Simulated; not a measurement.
## Cost against accuracy in the optics of RbS3F (model structure)

How far do the settings move the optical read-outs of RbS3F (model structure)? The cell was made here by substitution or stacking, whether or not such a phase is known. It was built so: All Cl replaced by F and O replaced by S in the R3m structure of RbClO3.

Calculated with an electronic-structure code; DFT, PBE, plane-wave PAW, default files, scalar-relativistic, independent-particle optical response without local fields.

### 1. Set-up

The structure is trigonal, space group R3m (No. 160). The conventional cell has a = 6.851 Å, b = 6.851 Å, c = 9.191 Å, α = 90.00°, β = 90.00°, γ = 120.00°. Rb has 9 S at 3.46 to 3.50 Å nearest. S has 1 F at 1.66 Å nearest. F has 3 S at 1.66 Å nearest. All Cl replaced by F and O replaced by S in the R3m structure of RbClO3. Farther neighbours and most contacts between anions are not listed.

### 2. Relaxation

The structure was built or cut out here, so it is relaxed before any spectrum is computed.

This step: DFT, PBE, plane-wave PAW, default files, scalar-relativistic, relaxation.

input.yaml

```yaml
crystal:
  lattice:
    - [3.42557846, 1.97775865, 3.06382718]
    - [-3.42557846, 1.97775865, 3.06382718]
    - [0.0, -3.95551729, 3.06382718]
  atoms:
    - { symbol: Rb, position: [0.0, 0.0, 0.0] }
    - { symbol: S, position: [0.1389, 0.5277, 0.5277] }
    - { symbol: S, position: [0.5277, 0.5277, 0.1389] }
    - { symbol: S, position: [0.5277, 0.1389, 0.5277] }
    - { symbol: F, position: [0.4668, 0.4668, 0.4668] }
kpoints:
  mp_grid: { grid: [5, 5, 5] }
scf:
  occupations: { method: fermi_dirac, width: 0.05 }
hamiltonian:
  xc: pbe
  pseudopotentials: { kind: paw }
output:
  forces: true
  stress: true
relax:
  f_tol: 0.02
  max_steps: 50
  cell: {}
```

Started as:

```
$ dft run input.yaml --threads 2 --pin off --max-ram 5120MiB --backend cpu --events-out ev --progress --plain --runs-dir out
```

Numbers of over 12 decimals in the logs are rounded to 6 here.

Log:

```text
Engine: dft, aarch64-unknown-linux-gnu
Pseudopotentials: kind: paw
Pseudopotential: Rb, paw, valence charge 9, recommended cutoff 420 eV (normal), Rb.paw
Pseudopotential: S, paw, valence charge 6, recommended cutoff 420 eV (normal), S.paw
Pseudopotential: F, paw, valence charge 7, recommended cutoff 420 eV (normal), F.paw
Functional definition: PBE
  parameter kappa = 0.804
[...]
cell:  # Å, volume = 129.9670 Å³
    - [3.415105, 1.971712, 3.216876]
    - [-3.415105, 1.971712, 3.216876]
    - [0, -3.943424, 3.216876]
  atoms:
    - { symbol: Rb, position: [0.104458, 0.104458, 0.104458] }
    - { symbol: S, position: [-0.063621, 0.625356, 0.625356] }
    - { symbol: S, position: [0.625356, 0.625356, -0.063621] }
    - { symbol: S, position: [0.625356, -0.063621, 0.625356] }
    - { symbol: F, position: [0.369552, 0.369552, 0.369552] }
[key lines of the parts left out:]
SCF converged after 5 iterations
Free energy (F): -6782.077188 eV
Fermi energy:    3.733405 eV
P = ⅓ Tr σ = 0.0012 GPa (0.012 kbar)
```

Elapsed: 42 s, on 2 threads of Arm Neoverse V2, shared host; peak memory 0.35 GiB.

Step by step:

```csv
step,energy less that of the first step (eV),largest force component (eV/Å),pressure (GPa),volume (Å³)
1,0.0000,7.0669,15.06,124.54
2,-1.6769,4.4684,9.38,123.69
3,-3.1262,1.8514,3.06,122.37
4,-3.6306,1.0608,2.00,112.42
5,-4.1606,0.9514,0.38,107.13
6,-4.9362,1.5058,0.25,101.93
7,-6.3822,2.3615,2.87,95.57
8,-7.6282,0.4707,10.25,94.16
9,-8.0460,0.6210,4.44,102.42
10,-8.2489,0.8535,4.52,110.30
11,-8.3972,0.2534,0.69,121.49
12,-8.4173,0.0827,0.30,125.58
13,-8.4212,0.0116,0.09,127.92
14,-8.4211,0.0032,0.01,128.59
15*,-8.4257,0.0030,0.09,128.59
16,-8.4255,0.0038,0.02,129.52
17,-8.4253,0.0007,0.00,129.97
18*,-8.4262,0.0007,0.00,129.97
```

Relaxation steps marked * repeat the geometry before them on a plane-wave basis chosen anew for their cell, so energy and pressure can jump there.

Forces are held to the 6 operations that the run works with; a distortion that breaks them can't arise in this run.

| conventional cell, symmetrised | before | after | change |
| --- | --- | --- | --- |
| a (Å) | 6.851 | 6.830 | -0.3 % |
| b (Å) | 6.851 | 6.830 | -0.3 % |
| c (Å) | 9.191 | 9.651 | +5.0 % |
| volume (Å³/atom) | 24.91 | 25.99 | +4.4 % |

The atoms that moved most (Å, as changes of fractional coordinates times the final cell):

```
atom      dx      dy      dz  length
  S4   1.025  -0.592  -0.023   1.184
  S2  -1.025  -0.592  -0.023   1.184
  S3   0.000   1.184  -0.023   1.184
 Rb1   0.000   0.000   1.008   1.008
  F5   0.000   0.000  -0.939   0.939
```

The relaxed structure:

```cif
data_structure
_symmetry_space_group_name_H-M 'P 1'
_symmetry_Int_Tables_number 1
_cell_length_a 5.0891
_cell_length_b 5.0891
_cell_length_c 5.0891
_cell_angle_alpha 84.298
_cell_angle_beta 84.298
_cell_angle_gamma 84.298
_cell_volume 129.97
loop_
_atom_site_label
_atom_site_type_symbol
_atom_site_fract_x
_atom_site_fract_y
_atom_site_fract_z
_atom_site_occupancy
Rb1 Rb 0.10446 0.10446 0.10446 1
S2 S 0.93638 0.62536 0.62536 1
S3 S 0.62536 0.62536 0.93638 1
S4 S 0.62536 0.93638 0.62536 1
F5 F 0.36955 0.36955 0.36955 1
```

The relaxation ends with a largest force component of 7.5e-4 eV/Å and a pressure of 0.00 GPa.

### 3. Spectrum

With the density converged, the vertical transitions are summed over the zone.

This step: DFT, PBE, plane-wave PAW, default files, scalar-relativistic, independent-particle optical response without local fields.

input.yaml

```yaml
crystal:
  lattice:
    - [3.4151052075, 1.9717119126, 3.2168762148]
    - [-3.4151052075, 1.9717119126, 3.2168762148]
    - [0.0, -3.94342382, 3.216876218]
  atoms:
    - { symbol: Rb, position: [0.1044577181, 0.1044577181, 0.1044577181] }
    - { symbol: S, position: [-0.0636207984, 0.6253555855, 0.6253555855] }
    - { symbol: S, position: [0.6253555855, 0.6253555855, -0.0636207984] }
    - { symbol: S, position: [0.6253555855, -0.0636207984, 0.6253555855] }
    - { symbol: F, position: [0.3695519093, 0.3695519093, 0.3695519093] }
kpoints:
  mp_grid: { grid: [5, 5, 5] }
scf:
  occupations: { method: fixed }
hamiltonian:
  xc: pbe
  pseudopotentials: { kind: paw }
output:
  optics:
    e_range: [0, 40]
    de: 0.05
    sigma: 0.2
    nscf_kmesh: { grid: [5, 5, 5] }
    bands: auto
```

Log:

```text
[...]
Crystal: 5 atoms, lattice volume = 129.967 Å³
Basis set: ecut = 420 eV, 2603 PW (Γ)
Bands: 22, of which v1, the nominal top of the filled ones, is band 17 counted from 1 (16 counted from 0)
[...]
k-points: 19 of 125 (time reversal used)
[...]
SCF 1 converged in 10 iterations: F = -6782.077283 eV  dr2 = 7.89e-12
[...]
SCF converged after 10 iterations
Free energy (F): -6782.077283 eV
[...]
Fermi energy:    3.086615 eV
[...]
(head of the table of spectra)
# eps_inf(xx yy zz) = 5.231504 5.231504 3.254941
# eps_inf_bands = all
# eps_inf_summed_bands(xx yy zz) = 5.215117 5.215117 3.236814
# eps_inf_completed(xx yy zz) = 5.231504 5.231504 3.254941
# k_sum = mesh_cells
# eps2_relative_error = 0.0010
# eps_inf_relative_error = 0.0037
# f_sum_n_eff(xx yy zz) = 26.206149 26.206149 25.786443 of n_electrons = 34.000000
# f_sum_n_eff_momentum_only(xx yy zz) = 32.102093 32.102093 31.503902
# n_bands = 88
# n_bands_set_by = photon_energy
# valid_up_to_ev = 33.006966
# evaluated_top_ev = 61.850000
# all_electron_strengths = true
# band_completion = completed
# lanczos_steps = 7
# wanted_up_to_ev = 24.768042
# change_inside_cells = 0.0004 (estimated)
```

It took 49 s on 2 threads; peak memory 0.77 GiB.

This step gave:

```
electronic dielectric constant ε∞, mean over x, y and z (by symmetry where fewer were run)                                                          : 4.573
absorption onset, first axis (α over 10⁴ cm⁻¹, or the direct gap if that lies higher)                                                               : 1.541 eV
main peak of Im epsilon, first axis                                                                                                                 : 5.572 eV
centre of weight of the strongest loss peak in the window                                                                                           : 21.01 eV
photocurrent from vertical transitions in a film 500 nm thick on a perfect mirror (two passes), AM1.5G, no front reflection, all carriers collected : 24.57 mA/cm²
least direct gap on the mesh                                                                                                                        : 1.431 eV
bands summed                                                                                                                                        : 88
spectra valid up to                                                                                                                                 : 33.01 eV
program's estimate of the k-sum error in Im epsilon                                                                                                 : 0.1 %
electrons in the f-sum                                                                                                                              : 26.21
```

The Im ε has structure finer than the step of the table below, so its rows give means over 1 eV, whole bins alone (the curve runs from 0 to 26.5 eV). Peaks (eV: height): E ∥ x or y 3.0: 3.10, 4.1: 7.56, 5.6: 10.2, 7.8: 7.86, 9.9: 3.14, 16.6: 1.74; E ∥ z 1.5: 1.12, 7.4: 3.82, 8.2: 2.83, 10.5: 3.81, 11.6: 2.77, 14.3: 2.22, 16.6: 1.85.

Im ε against photon energy; means over each step:

```
photon energy (eV)  E ∥ x or y   E ∥ z
                 1      0.0467   0.197
                 2       0.355   0.560
                 3        1.99   0.646
                 4        5.46   0.441
                 5        3.84  0.0647
                 6        4.27   0.640
                 7        5.77    3.16
                 8        6.22    2.71
                 9        1.89    1.87
                10        2.83    3.24
                11        2.20    2.60
                12       0.964    2.31
                13       0.826    2.04
                14       0.399    2.02
                15       0.362    1.49
                16       0.949    1.38
                17        1.18    1.43
                18        1.39    1.02
                19       0.960   0.982
                20       0.712    1.07
                21       0.356   0.679
                22       0.321   0.466
                23       0.340   0.344
                24       0.267   0.306
                25       0.188   0.247
                26       0.222   0.210
```

### 4. Spin-orbit coupling

Does spin-orbit coupling matter here? It needs spinor wave functions, so it costs several times more.

This step: DFT, PBE, plane-wave PAW, default files, with spin-orbit coupling, independent-particle optical response without local fields.

input.yaml: that of step 3 with these lines changed.

```diff
@@ -17,6 +17,9 @@
   xc: pbe
-  pseudopotentials: { kind: paw }
+  pseudopotentials: { kind: paw_fr }
+magnetization:
+  noncollinear: true
+  spin_orbit: true
 output:
   optics:
-    e_range: [0, 40]
+    e_range: [0, 15]
     de: 0.05
@@ -24,2 +27,2 @@
     nscf_kmesh: { grid: [5, 5, 5] }
-    bands: auto
+    bands: { spectra_wanted_up_to: 15 }
```

Log:

```text
[...]
Crystal: 5 atoms, lattice volume = 129.967 Å³
Basis set: ecut = 420 eV, 2603 PW (Γ)
Bands: 44, of which v1, the nominal top of the filled ones, is band 34 counted from 1 (33 counted from 0)
[...]
k-points: 19 of 125 (time reversal used)
[...]
SCF 1 converged in 14 iterations: F = -6782.611942 eV  dr2 = 5.12e-12
[...]
SCF converged after 14 iterations
Magnetization: |M| = 0.0000 μB,  M = (+0.0000, +0.0000, +0.0000) μB
[...]
Free energy (F): -6782.611942 eV
[...]
Fermi energy:    3.087582 eV
[...]
(head of the table of spectra)
# eps_inf(xx yy zz) = 5.232707 5.232707 3.254683
# eps_inf_bands = all
# eps_inf_summed_bands(xx yy zz) = 5.195949 5.195949 3.215098
# eps_inf_completed(xx yy zz) = 5.232707 5.232707 3.254683
# k_sum = mesh_cells
# eps2_relative_error = 0.0011
# eps_inf_relative_error = 0.0038
# f_sum_n_eff(xx yy zz) = 24.342712 24.342712 23.844865 of n_electrons = 34.000000
# f_sum_n_eff_momentum_only(xx yy zz) = 30.296166 30.296166 29.504861
# n_bands = 116
# n_bands_set_by = photon_energy
# valid_up_to_ev = 21.083065
# evaluated_top_ev = 50.300000
# all_electron_strengths = true
# band_completion = completed
# lanczos_steps = 9
# wanted_up_to_ev = 15.000000
# change_inside_cells = 0.0005 (estimated)
```

It took 4.4 min on 2 threads; peak memory 1.8 GiB.

This step gave:

| Property | Result |
| --- | --- |
| absorption onset, first axis (α over 10⁴ cm⁻¹, or the direct gap if that lies higher) | 1.534 eV |
| main peak of Im epsilon, first axis | 5.571 eV |
| photocurrent from vertical transitions in a film 500 nm thick on a perfect mirror (two passes), AM1.5G, no front reflection, all carriers collected | 24.67 mA/cm² |
| least direct gap on the mesh | 1.428 eV |
| bands summed | 116 |
| spectra valid up to | 21.08 eV |
| program's estimate of the k-sum error in Im epsilon | 0.11 % |
| electrons in the f-sum | 24.34 |

The runs together, line E ∥ x or y. Im ε, E ∥ x or y against photon energy; read off at these points:

| photon energy (eV) | base run | spin-orbit coupling |
| --- | --- | --- |
| 1.0 | 8.2e-4 | 8.1e-4 |
| 2.0 | 0.483 | 0.486 |
| 3.0 | 3.10 | 3.09 |
| 4.0 | 7.31 | 7.28 |
| 5.0 | 1.2 | 1.23 |
| 5.6 | 10.2 | 10.1 |
| 6.0 | 1.95 | 1.97 |
| 7.0 | 6.39 | 6.41 |
| 7.8 | 7.86 | 7.86 |
| 8.0 | 5.98 | 5.97 |
| 9.0 | 1.48 | 1.48 |
| 10.0 | 3.02 | 3.02 |
| 11.0 | 2.13 | 2.36 |
| 12.0 | 0.786 | 1.04 |
| 13.0 | 0.814 | 0.771 |
| 14.0 | 0.395 | 0.399 |
| 15.0 | 0.333 | 0.367 |
| 16.0 | 0.891 | - |
| 17.0 | 0.912 | - |
| 18.0 | 1.45 | - |
| 19.0 | 0.987 | - |
| 20.0 | 0.734 | - |
| 21.0 | 0.299 | - |
| 22.0 | 0.275 | - |
| 23.0 | 0.325 | - |
| 24.0 | 0.277 | - |
| 25.0 | 0.181 | - |
| 26.0 | 0.208 | - |

ε∞ stays at 4.57, the least direct gap stays at 1.43 eV, the onset goes from 1.54 to 1.53 eV and the main peak stays at 5.57 eV, at 5.4 times the base run's time.

### 5. Strain, x -3.0 %, y -3.0 %

How does the response follow a deformation of the cell?

This step: DFT, PBE, plane-wave PAW, default files, scalar-relativistic, independent-particle optical response without local fields.

input.yaml

```yaml
crystal:
  lattice:
    - [3.3126520513, 1.9125605552, 3.2168762148]
    - [-3.3126520513, 1.9125605552, 3.2168762148]
    - [0.0, -3.8251211054, 3.216876218]
  atoms:
    - { symbol: Rb, position: [0.1044577181, 0.1044577181, 0.1044577181] }
    - { symbol: S, position: [-0.0636207984, 0.6253555855, 0.6253555855] }
    - { symbol: S, position: [0.6253555855, 0.6253555855, -0.0636207984] }
    - { symbol: S, position: [0.6253555855, -0.0636207984, 0.6253555855] }
    - { symbol: F, position: [0.3695519093, 0.3695519093, 0.3695519093] }
kpoints:
  mp_grid: { grid: [5, 5, 5] }
scf:
  occupations: { method: fixed }
hamiltonian:
  xc: pbe
  pseudopotentials: { kind: paw }
output:
  optics:
    e_range: [0, 40]
    de: 0.05
    sigma: 0.2
    nscf_kmesh: { grid: [5, 5, 5] }
    bands: auto
```

Log:

```text
[...]
Crystal: 5 atoms, lattice volume = 122.286 Å³
Basis set: ecut = 420 eV, 2423 PW (Γ)
Bands: 22, of which v1, the nominal top of the filled ones, is band 17 counted from 1 (16 counted from 0)
[...]
k-points: 19 of 125 (time reversal used)
[...]
SCF 1 converged in 10 iterations: F = -6781.970019 eV  dr2 = 9.30e-12
[...]
SCF converged after 10 iterations
Free energy (F): -6781.970019 eV
[...]
Fermi energy:    3.710713 eV
[...]
(head of the table of spectra)
# eps_inf(xx yy zz) = 5.168175 5.168175 3.312387
# eps_inf_bands = all
# eps_inf_summed_bands(xx yy zz) = 5.152024 5.152024 3.294388
# eps_inf_completed(xx yy zz) = 5.168175 5.168175 3.312387
# k_sum = mesh_cells
# eps2_relative_error = 0.0011
# eps_inf_relative_error = 0.0037
# f_sum_n_eff(xx yy zz) = 26.383756 26.383756 25.924377 of n_electrons = 34.000000
# f_sum_n_eff_momentum_only(xx yy zz) = 32.250948 32.250948 31.632309
# n_bands = 88
# n_bands_set_by = photon_energy
# valid_up_to_ev = 34.064780
# evaluated_top_ev = 63.000000
# all_electron_strengths = true
# band_completion = completed
# lanczos_steps = 7
# wanted_up_to_ev = 25.516009
# change_inside_cells = 0.0004 (estimated)
```

Wall time 46 s (2 threads); peak memory 0.77 GiB; 90 s of CPU time.

Read-outs, printed or worked out from the files:

| Quantity | Value |
| --- | --- |
| electronic dielectric constant ε∞, mean over x, y and z (by symmetry where fewer were run) | 4.550 |
| absorption onset, first axis (α over 10⁴ cm⁻¹, or the direct gap if that lies higher) | 1.679 eV |
| main peak of Im epsilon, first axis | 5.970 eV |
| centre of weight of the strongest loss peak in the window | 21.44 eV |
| photocurrent from vertical transitions in a film 500 nm thick on a perfect mirror (two passes), AM1.5G, no front reflection, all carriers collected | 20.25 mA/cm² |
| least direct gap on the mesh | 1.576 eV |
| bands summed | 88 |
| spectra valid up to | 34.06 eV |
| electrons in the f-sum | 26.38 |

The atoms keep their fractional positions in the strained cell; they aren't relaxed.

The Im ε, E ∥ x or y has structure finer than the step of the table below, so its rows give means over 1 eV, whole bins alone (the curve runs from 0 to 26.5 eV). Peaks (eV: height): base run 3.0: 3.10, 4.1: 7.56, 5.6: 10.2, 7.8: 7.86, 9.9: 3.14, 16.6: 1.74; strain, x -3.0 %, y -3.0 % 3.3: 3.46, 4.5: 7.49, 6.0: 10.0, 7.6: 6.28, 8.3: 6.68, 10.8: 3.52, 16.6: 1.66.

The runs together, line E ∥ x or y. Table of Im ε, E ∥ x or y by photon energy; means over each step:

```csv
photon energy (eV),base run,"strain, x -3.0 %, y -3.0 %"
1,0.0467,0.0146
2,0.355,0.344
3,1.99,1.69
4,5.46,3.24
5,3.84,4.84
6,4.27,6.32
7,5.77,5.04
8,6.22,5.73
9,1.89,3.73
10,2.83,2.63
11,2.20,2.63
12,0.964,1.05
13,0.826,0.949
14,0.399,0.440
15,0.362,0.357
16,0.949,0.953
17,1.18,1.16
18,1.39,1.24
19,0.960,1.12
20,0.712,0.790
21,0.356,0.462
22,0.321,0.257
23,0.340,0.349
24,0.267,0.282
25,0.188,0.204
26,0.222,0.199
```

ε∞ goes from 4.57 to 4.55, the least direct gap goes from 1.43 to 1.58 eV, the onset goes from 1.54 to 1.68 eV and the main peak goes from 5.57 to 5.97 eV, at about the same cost.

(Part 1 of 2 ends here.)

[Logs are printed without paths, hosts, clocks, repeated set-up lines and the standing remarks that a program may print on its own settings, such as how far it seeks lower states.]

[Hosts, paths, dates, database ids (printed as entryN), source tags and the programs' standing remarks are cut or masked in the printed files.]
